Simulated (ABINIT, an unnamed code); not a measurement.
# PbS (R3m): G0W0 with ABINIT, start to end, part 3 of 3

Aim: the G0W0 gap of PbS (R3m) on LDA, step by step.

ABINIT 10.8.3; LDA and many-body steps on it, plane waves. Known limits of the many-body steps: not at the basis limit; model gap, bands may invert with spin-orbit coupling; mesh may overstate the screening; no spin-orbit coupling; coarse k mesh.

So far. Step 4 (Empty states on the mesh, 4×4×4 mesh, 181 bands): On this mesh the gap is 0.328 eV. Step 5 (Screening, 4×4×4 mesh, 173 bands, screening to 217.7 eV): Local fields lower ε∞ by 8 %. On a Γ-centred mesh this coarse the value itself is usually too large, while a short band sum pulls it down.

## Step 6: Self-energy, 4×4×4 mesh, 173 bands, screening to 217.7 eV

The self-energy is evaluated for the states that the input lists, and the levels follow from it, in one-shot runs by the linearised quasiparticle equation.

This step: G0W0 on LDA, plane waves, norm-conserving pseudopotentials.

run.abi reads:

```
acell 3*1.0 Angstrom
rprim 
  2.112661705785 1.219745804520 3.451916251808
  -2.112661705785 1.219745804520 3.451916251808
  0.000000000000 -2.439491609106 3.451916251784
ntypat 2
znucl 82 16
natom 2
typat 1 2
xred 
  0.980565780000 0.980565780000 0.980565780000
  0.475035550000 0.475035550000 0.475035550000
pp_dirpath "pseudos"
pseudos "Pb.upf, S.upf"
ecut 32
ngkpt 4 4 4
nshiftk 1
shiftk 0 0 0
kptopt 1
chksymbreak 0
istwfk *1
occopt 1
irdwfk 1
optdriver 4
nband 173
gwcalctyp 0
ecutsigx 32
symsigma 1
nkptgw 2
kptgw 
  0.5000000000 0.0000000000 0.0000000000
  0.0000000000 0.0000000000 0.0000000000
bdgw 
  13 16
  12 17
ecuteps 8
irdscr 1
ppmodel 1
indata_prefix "in"
outdata_prefix "out"
tmpdata_prefix "tmp"
```

The run is started by

```console
$ OMP_NUM_THREADS=1 mpirun -n 4 abinit run.abi > log
```

Numbers of over 12 decimals in the logs are rounded to 6 here.

The program printed:

```text
.Version 10.8.3 of ABINIT. v10.8.2 released Aug 2026.

 Symmetries : space group R3 m (#160); Bravais hR (rhombohedral)
[... echo of the input left out ...]
== DATASET  1 ==================================================================
-   mpi_nproc: 4, omp_nthreads: 1 (-1 if OMP is not activated)

--- !DatasetInfo
iteration_state: {dtset: 1, }
dimensions: {natom: 2, nkpt: 13, mband: 173, nsppol: 1, nspinor: 1, nspden: 1, mpw: 3138, }
cutoff_energies: {ecut:  32.0, pawecutdg:  -1.0, }
electrons: {nelect:   2.80000000E+01, charge:   0.00000000E+00, occopt:   1.00000000E+00, tsmear:   1.00000000E-02, }

 SIGMA: Calculation of the GW corrections

 Based on a program developped by R.W. Godby, V. Olevano, G. Onida, and L. Reining.
 Incorporated in ABINIT by V. Olevano, G.-M. Rignanese, and M. Torrent.
.Using double precision arithmetic ; gwpc =  8

[... cell and pseudopotentials left out ...]
--------------------------------------------------------------------------------

 ==== K-mesh for the wavefunctions ====
 Number of points in the irreducible wedge :    13
[... list of points left out ...]
 Together with  6 symmetry operations and time-reversal symmetry
 yields    64 points in the full Brillouin Zone.

 ==== Q-mesh for screening function ====
 Number of points in the irreducible wedge :    13
[... list of points left out ...]
 Together with  6 symmetry operations and time-reversal symmetry
 yields    64 points in the full Brillouin Zone.

 vcoul_init : cutoff-mode = AUXILIARY_FUNCTION
 q-points for optical limit:   1
     1)      0.000010    0.000020    0.000030
 setmesh: FFT mesh size selected  =    45x   45x   45
          total number of points  =        91125

 Number of electrons calculated from density =   28.0000; Expected =   28.0000
 average of density, n =  0.077741
 r_s =    1.4535
 omega_plasma =   26.8956 [eV]

 === KS Band Gaps ===
  >>>> For spin  1
   Minimum direct gap =   0.3282 [eV], located at k-point      :   0.5000  0.0000  0.0000
   Fundamental gap    =   0.3282 [eV], Top of valence bands at :   0.5000  0.0000  0.0000
                                       Bottom of conduction at :   0.5000  0.0000  0.0000
 SIGMA fundamental parameters:
 PLASMON POLE MODEL  1
 number of plane-waves for SigmaX                 3119
 number of plane-waves for SigmaC and W            387
 number of plane-waves for wavefunctions          3119
 number of bands                                   173
 number of independent spin polarizations            1
 number of spinorial components                      1
 number of k-points in IBZ                          13
 number of q-points in IBZ                          13
 number of symmetry operations                       6
 number of k-points in BZ                           64
 number of q-points in BZ                           64
 number of frequencies for dSigma/dE                 9
 frequency step for dSigma/dE [eV]                0.25
 number of omega for Sigma on real axis              0
 max omega for Sigma on real axis  [eV]           0.00
 zcut for avoiding poles [eV]                     0.10

 EPSILON^-1 parameters (SCR file):
 dimension of the eps^-1 matrix on file            387
 dimension of the eps^-1 matrix used               387
 number of plane-waves for wavefunctions          3119
 number of bands                                   173
 number of q-points in IBZ                          13
 number of frequencies                               2
 number of real frequencies                          1
 number of imag frequencies                          1

 matrix elements of self-energy operator (all in [eV])

 Perturbative Calculation

--- !SelfEnergy_ee
iteration_state: {dtset: 1, }
kpoint     : [   0.500,    0.000,    0.000, ]
spin       : 1
KS_gap     :    0.328
QP_gap     :    0.804
Delta_QP_KS:    0.476
data: !SigmaeeData |
     Band     E0 <VxcDFT>   SigX SigC(E0)      Z dSigC/dE  Sig(E)    E-E0       E
       13   4.829 -12.887 -15.724   1.944   0.763  -0.311 -13.568  -0.681   4.148
       14   6.439 -13.791 -15.041   0.751   0.779  -0.284 -14.179  -0.388   6.050
       15   6.767 -10.406  -6.767  -3.530   0.803  -0.246 -10.318   0.087   6.854
       16   8.376 -11.315  -7.216  -3.740   0.803  -0.245 -11.027   0.288   8.665

--- !SelfEnergy_ee
iteration_state: {dtset: 1, }
kpoint     : [   0.000,    0.000,    0.000, ]
spin       : 1
KS_gap     :    7.008
QP_gap     :    8.030
Delta_QP_KS:    1.023
data: !SigmaeeData |
     Band     E0 <VxcDFT>   SigX SigC(E0)      Z dSigC/dE  Sig(E)    E-E0       E
       12   4.444 -12.574 -15.513   2.104   0.761  -0.314 -13.209  -0.635   3.809
       13   4.444 -12.574 -15.513   2.104   0.761  -0.314 -13.209  -0.635   3.809
       14   4.447 -12.567 -15.502   2.101   0.761  -0.314 -13.202  -0.634   3.813
       15  11.455 -12.341  -7.023  -4.821   0.781  -0.280 -11.952   0.389  11.843
       16  11.479 -12.365  -7.031  -4.830   0.781  -0.281 -11.972   0.393  11.872
       17  11.479 -12.365  -7.031  -4.830   0.781  -0.281 -11.972   0.393  11.872

== END DATASET(S) ==============================================================
================================================================================

 -outvars: echo values of variables after computation  --------
           etotal      0.0000000000E+00
            nband         173
             nkpt          13
          spgroup         160
 [... the other variables as echoed above ...]

 Calculation completed.
```

Hardware: 4 MPI ranks of AMD EPYC 7571, shared host.

Numbers from this step:

| Item | Value |
| --- | --- |
| G0W0 gap on the points computed | 0.8040 eV |
| starting gap on the mesh | 0.3282 eV |
| k of the valence top | 0.5, 0, 0 |
| k of the conduction bottom | 0.5, 0, 0 |
| Z at the valence top | 0.779 |
| Z at the conduction bottom | 0.803 |
| least direct G0W0 gap on the computed points | 0.8040 eV |

The gap on the mesh goes from 0.33 eV to 0.80 eV, a correction of +0.48 eV.

Limits: finite bands, cutoff and mesh; model gap, bands may invert with spin-orbit coupling; no spin-orbit coupling; coarse k mesh. v1 is the top filled band, c1 the lowest empty one. The levels before and after the correction (eV, zero at the valence-band top of each column):

```tsv
	conduction bottom	valence top
Kohn-Sham	0.33	0.00
G0W0	0.80	0.00
```

```tsv
	level	energy (eV)
Kohn-Sham	(0.5 0 0) v2	-1.609
Kohn-Sham	(0.5 0 0) v1	0.000
Kohn-Sham	(0.5 0 0) c1	0.328
Kohn-Sham	(0.5 0 0) c2	1.938
G0W0	(0.5 0 0) v2	-1.902
G0W0	(0.5 0 0) v1	0.000
G0W0	(0.5 0 0) c1	0.804
G0W0	(0.5 0 0) c2	2.615
```

## Step 8: Summary of results

```
LDA gap              : 0.33 eV, direct
G0W0 gap on the mesh : 0.80 eV
GW settings          : 4×4×4 mesh, 173 bands, screening to 217.7 eV, Godby-Needs plasmon pole
known limits         : not at the basis limit; model gap, bands may invert with spin-orbit coupling; mesh may overstate the screening; no spin-orbit coupling; coarse k mesh
```

What this shows: G0W0 moves the gap on the mesh from 0.33 eV to 0.80 eV (+0.48 eV), with Z of 0.78 and 0.80 at the edges. Local fields lower the RPA ε∞ on this mesh from 77.59 to 71.28; a Γ-centred mesh this coarse tends to raise both, most where the direct gap is narrow, while a short band sum lowers them. Only 2 of the mesh's irreducible points were corrected, so a valley elsewhere could overtake. The dearest step here is «screening». Bands and cutoff are finite, so the gap is not at the basis limit. The miss can reach some tenths of an eV and take either sign; the mesh is an error of its own. In the G0W0 run levels were corrected at 2 k points alone, so a gap called «on the mesh» is the least over those, and an edge elsewhere would be missed. The 4×4×4 mesh is coarse for this cell, which bears on the long-range parts of exchange and screening. Where an edge is built on 6p states of lead, bismuth or thallium, scalar-relativistic gaps usually stand too wide, by a few tenths to over one eV. With atoms this heavy and so narrow a gap, spin-orbit coupling can invert the bands. These scalar-relativistic gaps are then model values, not to be set against experiment, and a spin-orbit change taken from DFT can't simply be added. The RPA ε∞ on this mesh reaches over 25; with a narrow direct gap a coarse mesh can overstate it, and the correction is then too small.

[Paths, hosts, dates, memory and timing lines, banners, echoed tables and standing remarks are left out of the program output.]

[Logs are printed without paths, hosts, clocks, repeated set-up lines and the standing remarks that a program may print on its own settings, such as how far it seeks lower states.]

[Runs of the session that timed out or met a known fault of the program may be left out.]

[Hosts, paths, dates, database ids (printed as entryN), source tags and the programs' standing remarks are cut or masked in the printed files.]

[G0W0 gaps are taken among the corrected bands and points alone; a level outside them can change the order at an edge.]

[Where the unnamed code stands beside ABINIT at settings called matched, ABINIT's density can come from a denser mesh and the files from another edition; pairs whose starting gaps differed by over 0.03 eV were left out, so agreement reads better than it is.]
